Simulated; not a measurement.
## Doping SrGa2 (P6/mmm) with electrons and holes

Wanted: the effect of band filling on phonon scattering in SrGa2 (P6/mmm). The first relaxation steps of the session are not shown, so no cell shown is the starting entry, unless a step says so.

Main program and level: unnamed code; DFT PBEsol, scalar-relativistic, plane waves, PAW; PAW set soft_1.

## 1. The cell after earlier relaxation steps

It takes space group P6/mmm (No. 191, hexagonal). The conventional cell has a = 4.291 Å, b = 4.291 Å, c = 4.704 Å, α = 90.00°, β = 90.00°, γ = 120.00°. Nearest to Sr lie 12 Ga at 3.42 Å. Ga has 3 Ga at 2.48 Å and 6 Sr at 3.42 Å nearest. Farther neighbours are not listed.

## 2. Tight relaxation

Residual forces and stress shift phonon frequencies, so the cell is relaxed again, with tight thresholds and the mesh and smearing of this input. Earlier relaxation steps are not shown.

Input file input.yaml:

```yaml
crystal:
  lattice:
    - [4.2905930984, 0.0, 0.0]
    - [-2.1452965492, 3.7157626205, 0.0]
    - [0.0, 0.0, 4.7043474252]
  atoms:
    - { symbol: Sr, position: [0.0, 0.0, 0.0] }
    - { symbol: Ga, position: [0.3333333333, 0.6666666667, 0.5] }
    - { symbol: Ga, position: [0.6666666667, 0.3333333333, 0.5] }
kpoints:
  mp_grid: { grid: [9, 9, 6] }
hamiltonian:
  xc: pbesol
  pseudopotentials: { kind: paw, paw: { folder: soft_1 }, xc_functional: pbe }
scf:
  occupations: { method: methfessel_paxton, width: 0.2 }
output:
  forces: true
  stress: true
  eigenvalues: true
relax:
  adjacent_minimum: "off"
  f_tol: 0.001
  max_steps: 60
  cell: { stress_tol: 0.01 }
```

On the command line:

```sh
$ dft run input.yaml --threads 4 --pin off --max-ram 12288MiB --backend cpu --events-out ev --progress --plain --runs-dir out
```

Numbers of over 12 decimals in the logs are rounded to 6 here.

The log of the run:

```text
[the first part of the log is left out]
  E_paw        = -6538.338672  (= ΣΔE_a)
  E_vpaw       = -847.206120  (= ΣTr[D̂ρ^β])
  E_aug_tail   = -0.000401  (compensation charges beyond the density's cutoff)
  E_ewald      = -2914.227749
  E_core_change = 1.860306  (= ΣΔE_core)
  E_smearing   = 0.004461  (= −TS)
  E_closure    = -0.000000  (closes the sum)
  Σ components = -10980.202818   (vs F -10980.202818, Δ=0.00e0)
--- Forces (eV/Å), atoms counted from 1 ---
  atom   1  Sr     0.00000000     0.00000000     0.00000000
  atom   2  Ga     0.00000000    -0.00000000     0.00000000
  atom   3  Ga     0.00000000     0.00000000     0.00000000
  max |Σ_I F_I| component: 4.63e-18 eV/Å
--- Stress (GPa, compression-positive) ---
       -0.001678      -0.000000       0.000000
       -0.000000      -0.001678       0.000000
        0.000000       0.000000      -0.000276
  P = ⅓ Tr σ = -0.0012 GPa (-0.012 kbar)
--- Band table (eV; the first three rows and the last of 48) ---
  k-point 0: bands = ["-26.9333", "-8.9915", "-8.9279", "-8.9279", "-6.3435", "-6.2445", "-6.2445", "-6.2305", "-6.2305", "-6.0643", "-6.0643", "-5.9966", "-5.9966", "-5.9660", "-0.7649", "7.6174", "8.4057", "8.4057", "8.6636", "9.4279", "12.4941", "12.4941"]
  k-point 1: bands = ["-26.9329", "-9.0141", "-8.9268", "-8.9268", "-6.3419", "-6.2445", "-6.2445", "-6.2312", "-6.2312", "-6.0662", "-6.0662", "-5.9946", "-5.9946", "-5.9649", "-0.6188", "6.4115", "8.5476", "8.5476", "9.5373", "9.8882", "11.5208", "11.5208"]
  k-point 2: bands = ["-26.9320", "-9.0585", "-8.9245", "-8.9245", "-6.3387", "-6.2444", "-6.2444", "-6.2326", "-6.2326", "-6.0697", "-6.0697", "-5.9910", "-5.9910", "-5.9629", "-0.2892", "5.1698", "8.9122", "8.9122", "9.8026", "10.8193", "10.8193", "11.3051"]
  k-point 47: bands = ["-26.9206", "-9.0445", "-9.0445", "-9.0193", "-6.4841", "-6.3147", "-6.3147", "-6.2784", "-6.1119", "-6.1119", "-5.9726", "-5.9726", "-5.9565", "-5.7707", "2.2532", "2.2532", "5.9480", "7.7286", "7.7286", "11.5335", "13.2055", "13.2055"]
--- Relaxed structure (2 steps of the walk, 2 accepted, 1 SCFs on fresh bases) ---
  F+E_penalty+E_count = -10980.20281753 eV   max|allowed force component| = 4.626e-18 eV/Å   (the final SCF, on the basis selected at the relaxed cell)
  cell:  # Å, volume = 75.0124 Å³
    - [4.290249, 0.0, 0.0]
    - [-2.145124, 3.715464, 0.0]
    - [0.0, 0.0, 4.705843]
  atoms:
    - { symbol: Sr, position: [0, 0, 0.0] }
    - { symbol: Ga, position: [0.333333, 0.666667, 0.500000] }
    - { symbol: Ga, position: [0.666667, 0.333333, 0.500000] }
```

The job ended after 5 s (4 threads of Arm Neoverse V1, shared host; peak memory 0.42 GiB).

Little changed from the start: no atom moved by 0.005 Å and no cell edge by 0.1 %.

This step gave:

```
pressure          : -0.001211 GPa
volume per atom   : 25.00 Å³/atom
metallic on mesh  : yes
gap on the k-mesh : 0 eV
```

The largest force is now zero by symmetry and the largest stress component 0.0017 GPa, small enough for phonons.

## 3. Resistivity: q 3×3×2, k 6×6×6, scattering 8×8×8

Phonons, couplings and the Boltzmann equation in one run.

Input file input.yaml:

```yaml
crystal:
  lattice:
    - [4.2902487389, 0.0, 0.0]
    - [-2.1451243695, 3.7154643965, 0.0]
    - [0.0, 0.0, 4.7058428104]
  atoms:
    - { symbol: Sr, position: [0.0, 0.0, 0.0] }
    - { symbol: Ga, position: [0.3333333333, 0.6666666667, 0.5] }
    - { symbol: Ga, position: [0.6666666667, 0.3333333333, 0.5] }
kpoints:
  mp_grid: { grid: [6, 6, 6] }
hamiltonian:
  xc: pbesol
  pseudopotentials: { kind: paw, paw: { folder: soft_1 }, xc_functional: pbe }
scf:
  occupations: { method: methfessel_paxton, width: 0.2 }
output:
  eigenvalues: true
phonons:
  method: dfpt
  qmesh: [3, 3, 2]
  temperatures: { t_max: 1000, t_step: 50 }
  qpath:
    path:
      - [[0.0, 0.0, 0.0], [0.5, 0.0, 0.0], [0.33333333, 0.33333333, 0.0], [0.0, 0.0, 0.0], [0.0, 0.0, 0.5], [0.5, 0.0, 0.5], [0.33333333, 0.33333333, 0.5], [0.0, 0.0, 0.5]]
      - [[0.5, 0.0, 0.5], [0.5, 0.0, 0.0]]
      - [[0.33333333, 0.33333333, 0.5], [0.33333333, 0.33333333, 0.0]]
    npoints: 10
  electrical_resistivity:
    mesh: [8, 8, 8]
    temperatures: [20.0, 50.0, 77.0, 100.0, 150.0, 200.0, 300.0, 400.0, 600.0, 800.0]
```

The log of the run:

```text
Warning: phonons: the dynamical matrix that this run interpolates holds no multipole term above the dipole-dipole one, and a site of this crystal is no centre of inversion, so its interpolated transverse optical and acoustic branches and sound speeds can stay off near Gamma, and the density of states and the thermodynamics with them. What a run solves at a wave vector of phonons.qpoints, Gamma apart, where the deck admits one, is free of this, and under fd what a larger phonons.supercell samples
[...]
Crystal: 3 atoms, lattice volume = 75.012 Å³
Basis set: ecut = 420 eV, 1485 PW (Γ), exchange–correlation on 60×60×64 points (8 copies of the dense FFT grid, shifted against one another)
Bands: 22, of which v1, the nominal top of the filled ones, is band 18 counted from 1 (17 counted from 0)
Symmetry: 24 space group operations
k-points: 28 of 216
[...]
SCF iter   1: F=—  HF=-10980.664428 eV  |F-HF|=—  |Δ(HF+E_count)|=         —  Δρ=3.87e-2  dr2=1.54e0  ethr=3.10e-3  ⟨swp⟩=7.1  Hψ=3556  notcnv=0
[...]
SCF iter  12: F=-10980.177074 eV  HF=-10980.177074 eV  |F-HF|=7.28e-12  |Δ(HF+E_count)|=  3.64e-12  S|Δr|=    0.00e0  Δρ=8.51e-8  dr2=6.54e-12  ethr=1.00e-12  ⟨swp⟩=6.8  Hψ=3168  notcnv=0
the search or the solves at the SCF's close seem to have found levels that the self-consistency loop had missed (the run counts 2). By its estimate they hold under 1e-12 electrons; where the run keeps them, the occupations were computed again with them
SCF 1 converged in 12 iterations: F = -10980.177074 eV  dr2 = 6.54e-12
[...]
iter 1 solved again at ethr=1.07e-6 eV; its pass at ethr=3.10e-3 eV (dr2=3.85e-4 eV) is discarded
SCF iter   1: F=—  HF=-10980.177068 eV  |F-HF|=—  |Δ(HF+E_count)|=         —  Δρ=3.02e-6  dr2=2.80e-9  ethr=1.07e-6  ⟨swp⟩=3.4  Hψ=5161  notcnv=0
eigensolver tolerance schedule: the retry pair's looser diagonalisation over-reported the residual by 137484.41 of it (diagonalisation noise at an unbounded share of the residual, at the tolerance the schedule requests for it); recorded, not acted on — ethr = c·dr2/N_el stays at c = 1.0e-1
[...]
SCF iter   2: F=—  HF=-10980.177074 eV  |F-HF|=—  |Δ(HF+E_count)|=   6.26e-6  S|Δr|=    0.00e0  Δρ=2.34e-6  dr2=1.78e-9  ethr=7.77e-12  ⟨swp⟩=4.8  Hψ=2133  notcnv=0
[...]
SCF iter   6: F=-10980.177074 eV  HF=-10980.177074 eV  |F-HF|=7.28e-12  |Δ(HF+E_count)|=  7.28e-12  S|Δr|=    0.00e0  Δρ=1.55e-7  dr2=7.27e-12  ethr=1.00e-12  ⟨swp⟩=3.3  Hψ=1458  notcnv=0
SCF 2 converged in 6 iterations: F = -10980.177074 eV  dr2 = 7.27e-12
phonons: the bands overlap, so this run is a metal and interpolates without the dipole-dipole term. If the crystal is really an insulator or semiconductor, its LO-TO splitting is missing
NSCF: frozen V_eff on 28 k-points
[...]
DFPT response loops at q = (0, 0, 0) (fractional): preconditioner auto → Kerker (q_TF=auto, 2.414 Å⁻¹) (partly filled bands, converged f_vac=0.000); β = 1.00, the filter's whole step (`scf.mixing.beta` (0.50) is not read by the response loops under this deck's `scf.mixing.preconditioner`; to damp them name `kerker` or `kerker_dos`, under which they read `scf.mixing.beta`, and type it under 1.00, their step now; both keys bind the ground state too); Broyden in place of MSR1
[...]
SCF iter   1: F=—  HF=-10980.664428 eV  |F-HF|=—  |Δ(HF+E_count)|=         —  Δρ=3.87e-2  dr2=1.54e0  ethr=3.10e-3  ⟨swp⟩=7.1  Hψ=3556  notcnv=0
[...]
SCF iter  12: F=-10980.177074 eV  HF=-10980.177074 eV  |F-HF|=3.64e-12  |Δ(HF+E_count)|=  3.64e-12  S|Δr|=    0.00e0  Δρ=8.52e-8  dr2=6.52e-12  ethr=1.00e-12  ⟨swp⟩=3.0  Hψ=1719  notcnv=0
SCF 3 converged in 12 iterations: F = -10980.177074 eV  dr2 = 6.52e-12
[...]
SCF converged after 12 iterations
Stability not checked: this state was not tested for a lower state beside it, because cold or Methfessel-Paxton smearing, or corrected tetrahedra, fill the levels in a way that the test cannot read (fill_not_monotonic; see scf.lower_state_search)
Free energy (F): -10980.177074 eV
[...]
Internal energy: -10980.174172 eV  (E = F + TS)
E sigma→0 (E₀):  -10980.176348 eV
Entropy (-TS):   -0.002902 eV (-0.967 meV/atom)
Fermi energy:    8.222013 eV
[...]
--- Band table (eV; the first three rows and the last of 28) ---
  k-point 0: bands = [... 14 lower, -0.7687, 7.6185, 8.4041, 8.4041, 8.6695, 9.4272, 12.4849, 12.4849]
  k-point 1: bands = [... 14 lower, -0.6227, 6.4152, 8.5456, 8.5456, 9.5364, 9.8904, 11.5152, 11.5152]
  k-point 2: bands = [... 14 lower, -0.2936, 5.1744, 8.9089, 8.9089, 9.8009, 10.8138, 10.8138, 11.3049]
  k-point 27: bands = [... 14 lower, 2.2489, 2.2489, 5.9395, 7.7344, 7.7344, 11.5343, 13.2034, 13.2034]
--- Phonons (Γ-DFPT): 4 representative perturbations + reference (Σ response iterations 16) ---
  ASR residual: 6.944e-5 → 0.000e0 eV/Å²; symmetrization residual: 1.879e-7 eV/Å²
  ASR residual per site (eV/Å²): 6.94e-5 6.47e-5 6.47e-5
  Γ frequencies (cm⁻¹): 0.00 0.00 0.00 68.97 100.71 100.71 124.56 225.01 225.01
--- Phonons (arbitrary-q DFPT): 6 irreducible q on the 3×3×2 mesh ---
  q = [0.0000, 0.0000, 0.0000] (star 1, of the zone-centre solve; hermiticity 5.37e-8, symmetrization 1.98e-10): -0.00 0.00 0.00 68.97 100.71 100.71 124.56 225.01 225.01
  q = [0.0000, 0.0000, -0.5000] (star 1, 4 solved perturbations in 160 linear systems a pass and spin channel, the states on 52 of 216 k-point pairs; hermiticity 1.52e-9, symmetrization 7.61e-10): 50.91 63.91 63.91 85.59 85.59 90.39 97.77 216.26 216.26
  q = [0.0000, 0.3333, 0.0000] (star 6, 6 solved perturbations on 84 of 216 k-point pairs; hermiticity 4.79e-8, symmetrization 1.59e-10): 63.09 65.66 87.62 93.66 100.78 106.74 137.16 200.10 227.08
[...]
sum rule: each row above includes the acoustic sum rule's correction from the zone centre's row sums; it moved no ω² by more than (0.50 cm⁻¹)²
  mesh force constants: q→R imaginary residual 0.00e0; ASR residual 6.944e-5 → 0.000e0 eV/Å²; symmetrization residual 2.665e-15 eV/Å²
  interpolated dispersion: 93 rows × 9 modes
  density of states and harmonic sums: on the 18×18×14 q-mesh, interpolated from the force constants of a 3×3×2 supercell (no non-analytic term)
  largest difference from the sums on the solved wave vectors: F 4.37e-2 eV, S 5.80e-5 and C_V 1.43e-5 eV/K
  zero-point energy: 0.067289 eV/cell   skipped modes (ω ≤ 0): 3   left out of the sums: 7.35e-5 of the cell's modes: C_V's classical limit lies that fraction below 3 k_B per atom; for a crystal, a wire or a layer, F and S can be off by more, and a phonons.interpolated_qmesh denser along its periods is the remedy for the sampling
--- Electrical resistivity: potentials and phonons of a 3×3×2 supercell ---
  scattering by harmonic phonons alone, with no dipole-dipole term; scattering by other electrons, impurities, surfaces and spin disorder is left out, and so is spin–orbit coupling
  the resistivity is that of a variational response, whose dependence on the energy is improved iteratively
  at the Fermi level of each mesh (of a tensor a third of its trace):
           mesh   spin    states/(eV spin)  plasma energy (eV)         λ      λ_tr    ħω_log (meV)
          8×8×8                     0.6124              3.4350    0.3492    0.3845          12.041
          4×4×4                     0.5567              2.9341    0.3005    0.3453          12.109
  resistivity on the deck's mesh, µΩ·cm:
     T (K)       trace/3  mesh converged            xx            yy            zz    lowest order   relaxation time
     20.00     1.3190e-1              no     1.0595e-1     1.0595e-1     1.8380e-1       2.6222e-1         1.4126e-1
     50.00      3.2445e0              no      2.4618e0      2.4618e0      4.8099e0        3.8204e0          3.0576e0
     77.00      7.3242e0              no      5.6186e0      5.6186e0      1.0736e1        7.9591e0          6.7898e0
    100.00      1.0840e1              no      8.3934e0      8.3934e0      1.5733e1        1.1542e1          1.0025e1
    150.00      1.8295e1              no      1.4316e1      1.4316e1      2.6252e1        1.9205e1          1.6906e1
    200.00      2.5516e1              no      2.0048e1      2.0048e1      3.6453e1        2.6690e1          2.3583e1
    300.00      3.9585e1              no      3.1179e1      3.1179e1      5.6396e1        4.1348e1          3.6609e1
    400.00      5.3404e1              no      4.2104e1      4.2104e1      7.6004e1        5.5807e1          4.9417e1
    600.00      8.0767e1              no      6.3867e1      6.3867e1      1.1457e2        8.4674e1          7.4796e1
    800.00      1.0809e2              no      8.5970e1      8.5970e1      1.5233e2        1.1399e2          1.0015e2
  mean free path at 20 K (of a tensor a third of its trace): 2428 nm by what each carries, 1886 by the Fermi surface alone
  Hall coefficient in a weak field at 20 K (a third of the trace): -2.789e-10 m³/C (how far it moves between the two finest meshes is not known); by each state's relaxation time: -3.683e-10 m³/C; by a constant relaxation time: 2.496e-10 m³/C
[...]
the resistivity times a path that all electrons share, by the Fermi surface of the deck's mesh alone (a third of the trace): 2.466e-15 Ω·m²
  not converged in the mesh (λ; λ_tr; the resistivity at 20 K by 32.74 %; the resistivity at 50 K by 45.64 %; the resistivity at 77 K by 47.26 %; the resistivity at 100 K by 47.32 %; the resistivity at 150 K by 47.01 %; the resistivity at 200 K by 46.79 %; the resistivity at 300 K by 46.97 %; the resistivity at 400 K by 47.76 %; the resistivity at 600 K by 50.63 %; the resistivity at 800 K by 52.42 %): between neighb [...]
  vibrations of 18 cells: unjudged by the run; compare a larger repeat
  the changes of the potential over all sites missed a rigid shift's by 0.00 % (the site terms' by 0.13 %)
  at the force constants' own smearing the fine mesh and the k-points of their solves give squared frequencies that differ by 18.0 % of the larger at the most, at (0, 0, -0.5)
```

Elapsed: 8.5 min, on 4 threads; peak memory 4.3 GiB; 34 min of CPU time.

This step gave:

- zero point energy: 0.06729 eV/cell
- share of imaginary modes in the plain interpolation between solved wavevectors: 0
- highest frequency, solved or plainly interpolated: 231.1 cm⁻¹
- Debye temperature (second moment): 247 K
- resistivity at 300 K: 39.59 μΩ cm, mean of the axes
- coupling constant λ: 0.3492
- density of states at the Fermi level: 0.6124 states/eV a spin and cell
- log mean phonon energy ħω_log: 12.04 meV
- transport coupling constant λ_tr: 0.3885, 0.3885, 0.3766 (xx, yy, zz)
- Drude plasma energy: 3.714, 3.714, 2.795 eV (xx, yy, zz)
- resistivity times mean free path: 20.43, 20.43, 33.1 × 10⁻¹⁶ Ω m² (xx, yy, zz)
- second-moment phonon energy ħω₂: 14.93 meV, from the broadened α²F curve

Solved on the 3×3×2 mesh alone; all other wavevectors are interpolated. The phonon branches at the labelled points (cm⁻¹):

```
    point  branch 1  branch 2  branch 3  branch 4  branch 5  branch 6  branch 7  branch 8  branch 9
        Γ         0         0         0        69       101       101       125       225       225
  halfway        52        52        84        90        97       113       121       208       225
        M        73        83        84        86       102       108       153       194       230
  halfway        75        84        89        91        98       107       162       192       229
        K        80        80        92        97        97       101       181       181       228
  halfway        58        60        86        95        99       109       128       205       225
        Γ         0         0         0        69       101       101       125       225       225
  halfway        40        40        53        61        96        96       117       221       221
        A        51        64        64        86        86        90        98       216       216
  halfway        66        73        74        87        93       113       129       209       226
        L        64        80        86        88       100       122       154       202       231
  halfway        65        76        94        95        96       117       162       196       229
        H        69        69        91       100       107       107       179       179       228
  halfway        64        77        78        89        94       114       136       206       227
        A        51        64        64        86        86        90        98       216       216
jump to L        64        80        86        88       100       122       154       202       231
  halfway        68        84        85        86       100       116       153       198       231
        M        73        83        84        86       102       108       153       194       230
jump to H        69        69        91       100       107       107       179       179       228
  halfway        74        74        92       101       103       103       180       180       228
        K        80        80        92        97        97       101       181       181       228
```

The phonon branches as a text plot (rows in cm⁻¹):

```
    226 |**********************      ***************  ***********
    217 | **              *    ******              ***
    207 |   **          **           *****       **
    197 |     ****    **                  **    *     ******
    188 |         ** *                      * **
    178 |          **                        *              *****
    169 |         *  *                      * **
    159 |        *                        **
    149 |     ***     *                ***      *     ******
    140 |              *              *          *
    130 |    *          *            *            *
    120 |****            *******      ******          ***
    111 |  *** ****     **      *   **      ********     ****
    101 |********* ************  ****  **** ****    *************
     91 |   ****  *******      ** *  ************** ****    *****
     82 |   *  ******** **       **********     ** *********   **
     72 |***  *****  ***  ****  *  ****    ***** ***    *******
     63 |  * *         **     ** ************ **********
     53 |   *           ***    *****                **
     43 | *                    *
     34 |  *                  *
     24 |**               ** **
     14 |*                 * *
      5 |                   *
         Γ      M   K       Γ     A      L   H      A|L   M|H   K
```

The Eliashberg function α²F has structure finer than the step of the table below, so its rows give means over 1 meV, whole bins alone (the curve runs from 0.112 to 28.6 meV). Peaks (meV: height): α²F 8.4: 0.386, 12.7: 0.477, 13.8: 0.150, 27.0: 0.49, 28.1: 0.449; α²F tr 8.4: 0.403, 10.0: 0.322, 11.8: 0.280, 12.7: 0.533, 26.3: 0.342, 27.0: 0.336, 28.1: 0.530.

Table of Eliashberg function α²F by phonon energy; means over each step:

```
phonon energy (meV)      α²F   α²F tr
                  1   2.2e-6        0
                  2   1.5e-4   7.8e-5
                  3   8.2e-4   4.5e-4
                  4  0.00321  0.00147
                  5  0.00709  0.00345
                  6   0.0122  0.00780
                  7   0.0257   0.0238
                  8    0.181    0.191
                  9    0.232    0.277
                 10    0.234    0.281
                 11    0.198    0.223
                 12    0.216    0.253
                 13    0.184    0.207
                 14    0.118    0.150
                 15   0.0393   0.0482
                 16   0.0203   0.0207
                 17   0.0113   0.0124
                 18  0.00793  0.00895
                 19  0.00755  0.00809
                 20  0.00887  0.00882
                 21  0.00336  0.00293
                 22        0        0
                 23  0.00190  0.00166
                 24  0.00910  0.00823
                 25   0.0251   0.0254
                 26    0.142    0.164
                 27    0.336    0.258
                 28    0.296    0.314
```

(Part 1 of 4 ends here.)

[Logs are printed without paths, hosts, clocks, repeated set-up lines and the standing remarks that a program may print on its own settings, such as how far it seeks lower states.]

[Hosts, paths, dates, database ids (printed as entryN), source tags and the programs' standing remarks are cut or masked in the printed files.]
